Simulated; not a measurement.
# BaS (Fm-3m): a sound gap and some common mistakes

A sound PBE run on BaS (Fm-3m) is set beside faulty ones.

Program: an electronic-structure code. Level of theory: DFT, PBE, plane waves, PAW; PAW set soft_1. Results are calculated unless marked as measured.

## Step 1: The structure

Symmetry: Fm-3m, No. 225, cubic system. The conventional cell has a = 6.388 Å, b = 6.388 Å, c = 6.388 Å, α = 90.00°, β = 90.00°, γ = 90.00°. Ba has 6 S at 3.19 Å nearest. Nearest to S lie 6 Ba at 3.19 Å. Farther neighbours and most contacts between anions are not listed.

The cell and positions come from the Crystallography Open Database and are kept as given unless a step says otherwise. Spin-orbit coupling is left out unless a step names it.

## Step 2: The sound run: PBE bands

Levels along a band path, at the cheap level, show where the edges lie and whether the meshes to come will hold them.

input.yaml reads:

```yaml
crystal:
  lattice:
    - [0.0, 3.19375, 3.19375]
    - [3.19375, 0.0, 3.19375]
    - [3.19375, 3.19375, 0.0]
  atoms:
    - { symbol: Ba, position: [0.0, 0.0, 0.0] }
    - { symbol: S, position: [0.5, 0.5, 0.5] }
kpoints:
  mp_grid: { grid: [6, 6, 6] }
  band_path:
    path:
      - [[0.0, 0.0, 0.0], [0.5, 0.0, 0.5], [0.625, 0.25, 0.625]]
      - [[0.375, 0.375, 0.75], [0.0, 0.0, 0.0], [0.5, 0.5, 0.5], [0.5, 0.25, 0.75], [0.5, 0.0, 0.5]]
    npoints: 10
hamiltonian:
  xc: pbe
  pseudopotentials: { kind: paw, paw: { folder: soft_1 } }
scf:
  occupations: { method: fermi_dirac, width: 0.02 }
  n_extra_bands: 4
output:
  eigenvalues: true
```

Launch:

```
dft run input.yaml --threads 24 --pin off --max-ram 82944MiB --backend cuda --events-out ev --progress --plain --runs-dir out --devices 1 --max-vram 78GiB
```

Numbers of over 12 decimals in the logs are rounded to 6 here.

The log of the run:

```text
scf.n_extra_bands = 4 over 8 filled bands (N_el = 16.0): the run solves 12 bands
GPUs: using 1 of 1 available (devices: 1).
Engine: dft, aarch64-unknown-linux-gnu
Pseudopotentials: kind: paw
Pseudopotential: Ba, paw, valence charge 10, recommended cutoff 420 eV (normal), soft_1/Ba.paw
Pseudopotential: S, paw, valence charge 6, recommended cutoff 420 eV (normal), soft_1/S.paw
Functional definition: PBE
  parameter kappa = 0.804
  parameter beta = 0.066725
  exchange = pbe_x(kappa = kappa, mu = beta*pi^2/3)
  correlation = pbe_c(beta = beta)
device memory: the entry about to start is reckoned to put 0.7 GiB on a device that reports 163.5 GiB free (of which the cap on the GPU budget leaves the run 78.0 GiB)
GPU FFT provider: cuFFT
GPU libraries: cuBLAS 13.8.1, cuFFT 12.4.0, cuSOLVER 12.3.2
GPU matrix products: emulated (plane waves: as basis.precision tells), large ones in fixed point in workspaces of 1.00 GiB
Crystal: 2 atoms, lattice volume = 65.153 Å³
Basis set: ecut = 420 eV, 1243 PW (Γ)
Bands: 12, of which v1, the nominal top of the filled ones, is band 8 counted from 1 (7 counted from 0)
Symmetry: 48 space group operations
Space group: Fm-3m (ITA 225), of the structure as read, at distance tolerance 4.0e-5 Å
k-points: 16 of 216
Non-local potential: Ba, projectors of the file, l = 0: 3, l = 1: 2, l = 2: 2, l = 3: 2
Non-local potential: S, projectors of the file, l = 0: 2, l = 1: 2, l = 2: 1
PAW form: soft (Blöchl's): semilocal exchange-correlation on the pseudo side does not see the compensation charge
PAW one-centre angular grid: Ba, 194 points (default); XC on 64 Gauss nodes
PAW one-centre angular grid: S, 110 points (default); XC on 64 Gauss nodes
Initial density: superposition of atomic densities (chi_scale 0.1, normalization cell, long waves kept (reshape's long-wave potential 0.00 eV rms))
Initial wavefunctions: pseudopotential atomic-orbital guess
GPU buffer pool allocated for 32768 grid points (all kernels)
GPU transforms: local potential and band sums: pruned to the plane-wave sphere, on 30×32×32
Functional: x = pbe(κ = 0.804, μ = 0.219515), c = pbe(β = 0.066725)
SCF iter   1: F=—  HF=-6856.112798 eV  |F-HF|=—  |Δ(HF+E_count)|=         —  Δρ=2.17e-2  dr2=5.00e-1  ethr=3.10e-3  ⟨swp⟩=11.0  Hψ=1748  notcnv=0
preconditioner: auto → none  [insulator: Δε(μ)=1.834 eV  Ē_g=11.922 eV  σ=0.020 eV  W_gap=1.00  n_scr=14 (ndim 8)  ℏωp=17.2 eV  f_vac=0.000  D(μ)=0.00/eV (n_scr^D=0)  ε∞_Penn≈3.1]
SCF iter   2: F=—  HF=-6856.008424 eV  |F-HF|=—  |Δ(HF+E_count)|=   1.04e-1  Δρ=9.08e-3  dr2=9.62e-2  ethr=3.10e-3  ⟨swp⟩=3.9  Hψ=559  notcnv=0
SCF iter   3: F=—  HF=-6856.014844 eV  |F-HF|=—  |Δ(HF+E_count)|=   6.42e-3  Δρ=4.91e-3  dr2=1.69e-2  ethr=6.01e-4  ⟨swp⟩=2.1  Hψ=306  notcnv=0
SCF iter   4: F=—  HF=-6856.020095 eV  |F-HF|=—  |Δ(HF+E_count)|=   5.25e-3  Δρ=8.97e-4  dr2=8.51e-4  ethr=1.06e-4  ⟨swp⟩=2.5  Hψ=315  notcnv=0
SCF iter   5: F=—  HF=-6856.020695 eV  |F-HF|=—  |Δ(HF+E_count)|=   6.00e-4  Δρ=1.21e-4  dr2=7.49e-6  ethr=5.32e-6  ⟨swp⟩=2.6  Hψ=344  notcnv=0
SCF iter   6: F=—  HF=-6856.020714 eV  |F-HF|=—  |Δ(HF+E_count)|=   1.97e-5  Δρ=2.74e-5  dr2=1.11e-6  ethr=4.68e-8  ⟨swp⟩=2.0  Hψ=307  notcnv=0
SCF iter   7: F=-6856.020714 eV  HF=-6856.020714 eV  |F-HF|=9.62e-9  |Δ(HF+E_count)|=   3.43e-7  Δρ=2.98e-6  dr2=1.13e-8  ethr=6.25e-10  ⟨swp⟩=3.2  Hψ=870  notcnv=0
SCF 1 converged in 7 iterations: F = -6856.020714 eV  dr2 = 1.13e-8
[...]
device memory: the entry about to start is reckoned to put 1.0 GiB on a device that reports 163.4 GiB free (of which the cap on the GPU budget leaves the run 78.0 GiB)
NSCF: frozen V_eff on 62 k-points, pencils in batches of 32, up to order 56
SCF converged after 7 iterations
Free energy (F): -6856.020714 eV
Harris-Foulkes:  -6856.020714 eV  (|F-HF|=9.62e-9)
Internal energy: -6856.020714 eV  (E = F + TS)
E sigma→0 (E₀):  -6856.020714 eV
Fermi energy:    6.907050 eV
--- Per-component energies (eV) ---
  E_band       = -50.713864
  E_kinetic    = 265.773041
  E_local      = -433.876584  (includes V_loc(G=0)·N_el)
  E_nonlocal   = 127.504883
  E_hartree    = 126.782336
  E_xc         = -288.104659
  E_vxc        = -212.072309  (∫ρ·V_xc dr)
  E_paw        = -5803.862163  (= ΣΔE_a)
  E_vpaw       = -51.607572  (= ΣTr[D̂ρ^β])
  E_aug_tail   = -0.000002  (compensation charges beyond the density's cutoff)
  E_ewald      = -850.237565
  E_smearing   = -0.000000  (= −TS)
  E_closure    = -0.000000  (closes the sum)
  Σ components = -6856.020714   (vs F -6856.020714, Δ=0.00e0)
--- Band table (eV; the first three rows and the last of 16) ---
  k-point 0: bands = [... 4 lower, -4.4855, 5.8037, 5.8037, 5.8037, 9.4928, 9.7699, 9.7699, 9.7699]
  k-point 1: bands = [... 4 lower, -3.9967, 5.1848, 5.4888, 5.4888, 9.7694, 10.1560, 10.1560, 10.4521]
  k-point 2: bands = [... 4 lower, -3.4470, 4.3060, 4.9960, 4.9960, 10.2680, 11.2000, 11.2000, 11.9112]
  k-point 15: bands = [... 4 lower, -3.9616, 4.9604, 5.3483, 5.4769, 9.0546, 11.3088, 12.0657, 12.8279]
```

Wall time 1.1 s (1 × NVIDIA GB200 (shared by 2 runs) with 24 threads of Arm Neoverse V2, shared host); peak memory 1.1 GiB; 1.9 s of CPU time.

This step gave:

```
filled bands         : 8
gap                  : 2.206 eV
valence top at       : Γ
conduction bottom at : X
least direct gap     : 2.311 eV
```

The gap is indirect, with the least direct gap 0.10 eV higher.

## Step 3: Faulty input 1

input.yaml, the sections that differ from step 2:

```yaml
kpoints:
  mp_grid: { grid: [6, 6, 6] }
hamiltonian:
  xc: hse
  pseudopotentials: { kind: paw, paw: { folder: soft_1 } }
scf:
  occupations: { method: fixed }
  n_extra_bands: 4
# crystal, output: as in step 2
```

The log of the run:

```text
Error: YAML parse error: error: line 12 column 7: hamiltonian.xc: unknown variant `hse`, expected one of `lda`, `lda-pw`, `pw92`, `pbe`, `pbesol`, `rpbe`, `revpbe`, `blyp`, `pbe0`, `revpbe0`, `b3lyp`, `b3lyp5`, `hse06`, `wpbeh`, `hiss`, `lc_wpbe`, `cam_b3lyp`, `hf`, `r2scan`, `r2scanh`, `r2scan0`, `r2scan50`
  --> <input>:12:7
   |
10 |   mp_grid: { grid: [6, 6, 6] }
11 | hamiltonian:
12 |   xc: hse
   |       ^ hamiltonian.xc: unknown variant `hse`, expected one of `lda`, `lda-pw`, `pw92`, `pbe`, `pbesol`, `rpbe`, `revpbe`, `blyp`, `pbe0`, `revpbe0`, `b3lyp`, `b3lyp5`, `hse06`, `wpbeh`, `hiss`, `lc_wpbe`, `cam_b3lyp`, `hf`, `r2scan`, `r2scanh`, `r2scan0`, `r2scan50`
13 |   pseudopotentials: { kind: paw, paw: { folder: soft_1 } }
14 | scf:
   |
```

Wall time 0.02 s (24 threads); peak memory 0.018 GiB.

What is the fault?

The run ended with an error.

The program's message: “Error: YAML parse error: error: line 12 column 7: hamiltonian.xc: unknown variant `hse`, expected one of `lda`, `lda-pw`, `pw92`, `pbe`, `pbesol`, `rpbe`, `revpbe`, `blyp`, `pbe0`, `revpbe0`, `b3lyp`, …”

The fault: a key or word of another program. The word belongs to another program; here the wavefunction cutoff is basis.ecutwfc, the mesh kpoints.mp_grid and the screened hybrid hse06.

## Step 4: Faulty input 2

input.yaml, the sections that differ from step 3:

```yaml
kpoints:
  mp_grid: { grid: [3, 3, 3] }
hamiltonian:
  xc: pbe
  pseudopotentials: { kind: paw, paw: { folder: soft_1 } }
scf:
  occupations: { method: fermi_dirac, width: 0.02 }
  n_extra_bands: 4
# crystal, output: as in step 3
```

The log of the run:

```text
[...]
GPUs: using 1 of 1 available (devices: 1).
[...]
GPU FFT provider: cuFFT
GPU libraries: cuBLAS 13.8.1, cuFFT 12.4.0, cuSOLVER 12.3.2
[...]
Crystal: 2 atoms, lattice volume = 65.153 Å³
Basis set: ecut = 420 eV, 1243 PW (Γ)
Bands: 12, of which v1, the nominal top of the filled ones, is band 8 counted from 1 (7 counted from 0)
[... 1 set-up line left out ...]
[...]
k-points: 4 of 27
[...]
GPU buffer pool allocated for 32768 grid points (all kernels)
[...]
SCF iter   1: F=—  HF=-6856.077009 eV  |F-HF|=—  |Δ(HF+E_count)|=         —  Δρ=2.15e-2  dr2=4.87e-1  ethr=3.10e-3  ⟨swp⟩=9.8  Hψ=396  notcnv=0
[...]
SCF iter   7: F=-6855.992448 eV  HF=-6855.992448 eV  |F-HF|=1.62e-9  |Δ(HF+E_count)|=   2.95e-7  Δρ=2.79e-6  dr2=5.26e-9  ethr=6.25e-10  ⟨swp⟩=5.0  Hψ=204  notcnv=0
SCF 1 converged in 7 iterations: F = -6855.992448 eV  dr2 = 5.26e-9
[...]
SCF converged after 7 iterations
Free energy (F): -6855.992448 eV
[...]
Internal energy: -6855.992448 eV  (E = F + TS)
E sigma→0 (E₀):  -6855.992448 eV
Fermi energy:    7.068810 eV
[...]
--- Band table (eV) ---
  k-point 0: bands = [... 4 lower, -4.4558, 5.8283, 5.8283, 5.8283, 9.5049, 9.7716, 9.7716, 9.7716]
  k-point 1: bands = [... 4 lower, -3.4268, 4.3247, 5.0171, 5.0171, 10.2741, 11.2011, 11.2011, 11.9264]
  k-point 2: bands = [... 4 lower, -3.9877, 4.7734, 5.6871, 5.6871, 8.3231, 11.1140, 11.4684, 12.5340]
  k-point 3: bands = [... 4 lower, -3.6705, 4.6234, 5.0763, 5.3615, 9.8860, 11.1864, 12.0738, 12.2423]
```

The job ended after 1.1 s (1 × NVIDIA GB200 (shared by 2 runs) with 24 threads; peak memory 0.92 GiB; 1.4 s of CPU time).

It printed:

```
Fermi energy     : 7.069 eV
gap              : 2.495 eV
least direct gap : 2.636 eV
```

**Question.** What is the fault?

The run ended normally, though the input holds a fault or crude settings.

The fault: gap read off a coarse mesh, no band path. The gap is then the least over a few points, which may miss the edges; the density is rough too. The gap by band count reads 2.49 eV against 2.21 eV.

## Step 5: Faulty input 3

input.yaml, the sections that differ from step 4:

```yaml
kpoints:
  mp_grid: { grid: [6, 6, 6] }
  band_path:
    path:
      - [0.0, 0.0, 0.0]
      - [0.5, 0.0, 0.5]
      - [0.625, 0.25, 0.625]
      - [0.375, 0.375, 0.75]
      - [0.5, 0.5, 0.5]
      - [0.5, 0.25, 0.75]
    npoints: 1
scf:
  occupations: { method: fixed }
  n_extra_bands: 4
  max_iter: 2
# crystal, hamiltonian, output: as in step 4
```

The log of the run:

```text
scf.n_extra_bands = 4 over 8 filled bands (N_el = 16.0): the run solves 12 bands
GPUs: using 1 of 1 available (devices: 1).
[... 9 set-up lines left out ...]
device memory: the entry about to start is reckoned to put 0.7 GiB on a device that reports 174.8 GiB free (of which the cap on the GPU budget leaves the run 78.0 GiB)
GPU FFT provider: cuFFT
GPU libraries: cuBLAS 13.8.1, cuFFT 12.4.0, cuSOLVER 12.3.2
GPU matrix products: emulated (plane waves: as basis.precision tells), large ones in fixed point in workspaces of 1.00 GiB
Crystal: 2 atoms, lattice volume = 65.153 Å³
Basis set: ecut = 420 eV, 1243 PW (Γ)
Bands: 12, of which v1, the nominal top of the filled ones, is band 8 counted from 1 (7 counted from 0)
[... 2 set-up lines left out ...]
k-points: 16 of 216
[... 7 set-up lines left out ...]
GPU buffer pool allocated for 32768 grid points (all kernels)
GPU transforms: local potential and band sums: pruned to the plane-wave sphere, on 30×32×32
[... 1 set-up line left out ...]
SCF iter   1: F=—  HF=-6856.113289 eV  |F-HF|=—  |Δ(HF+E_count)|=         —  Δρ=2.17e-2  dr2=5.01e-1  ethr=3.10e-3  ⟨swp⟩=9.1  Hψ=3210  notcnv=0
preconditioner: auto → none  [insulator: Δε(μ)=1.834 eV  Ē_g=11.922 eV  n_scr=14 (ndim 8)  ℏωp=17.2 eV  f_vac=0.000  ε∞_Penn≈3.1]
SCF iter   2: F=—  HF=-6856.008724 eV  |F-HF|=—  |Δ(HF+E_count)|=   1.05e-1  Δρ=9.10e-3  dr2=9.72e-2  ethr=3.10e-3  ⟨swp⟩=8.2  Hψ=1677  notcnv=0
Error: did not converge after 2 iterations: dr2 = 9.72e-2 (threshold 1.00e-7), under the density mixer `msr1`, which `scf.mixing.algorithm: auto` chose by the deck's other keys (type `scf.mixing.algorithm: msr1` to keep it); at k-index 12, counted from 0 in this SCF's own list of k-points, the highest band that the last eigensolve's fill by count filled, 5.459765 eV, and the lowest that it left empty, 7.819012 eV, la [...]
```

Elapsed: 0.93 s, on 1 × NVIDIA GB200 (shared by 2 runs) with 24 threads; peak memory 0.95 GiB.

Question: What is the fault?

The run stopped without converging, so none of its numbers is a property of the system.

The program's message: “Error: did not converge after 2 iterations: dr2 = 9.72e-2 (threshold 1.00e-7), under the density mixer `msr1`, which `scf.mixing.algorithm: auto` chose by the deck's other keys (type `scf.mixing.algor …”

The fault: too few SCF iterations. The loop ends before the density is self-consistent.

## Step 6: Summary of results

| Item | Value |
| --- | --- |
| sound run | gap 2.21 eV |
| a key or word of another program | refused |
| gap read off a coarse mesh, no band path | converged, gap 2.49 eV |
| too few SCF iterations | not converged |

1 of the 3 faulty inputs ran to the end and printed a gap: a normal exit is no proof of a sound input, and warnings, forces and pressure in the log are worth a look.

[Paths, hosts, dates, memory and timing lines, banners, echoed tables and standing remarks are left out of the program output.]

[Logs are printed without paths, hosts, clocks, repeated set-up lines and the standing remarks that a program may print on its own settings, such as how far it seeks lower states.]

[Runs of the session that timed out or met a known fault of the program may be left out.]

[Cells called generated may have been cut or substituted from an entry of the Crystallography Open Database or the Materials Project.]

[Hosts, paths, dates, database ids (printed as entryN), source tags and the programs' standing remarks are cut or masked in the printed files.]
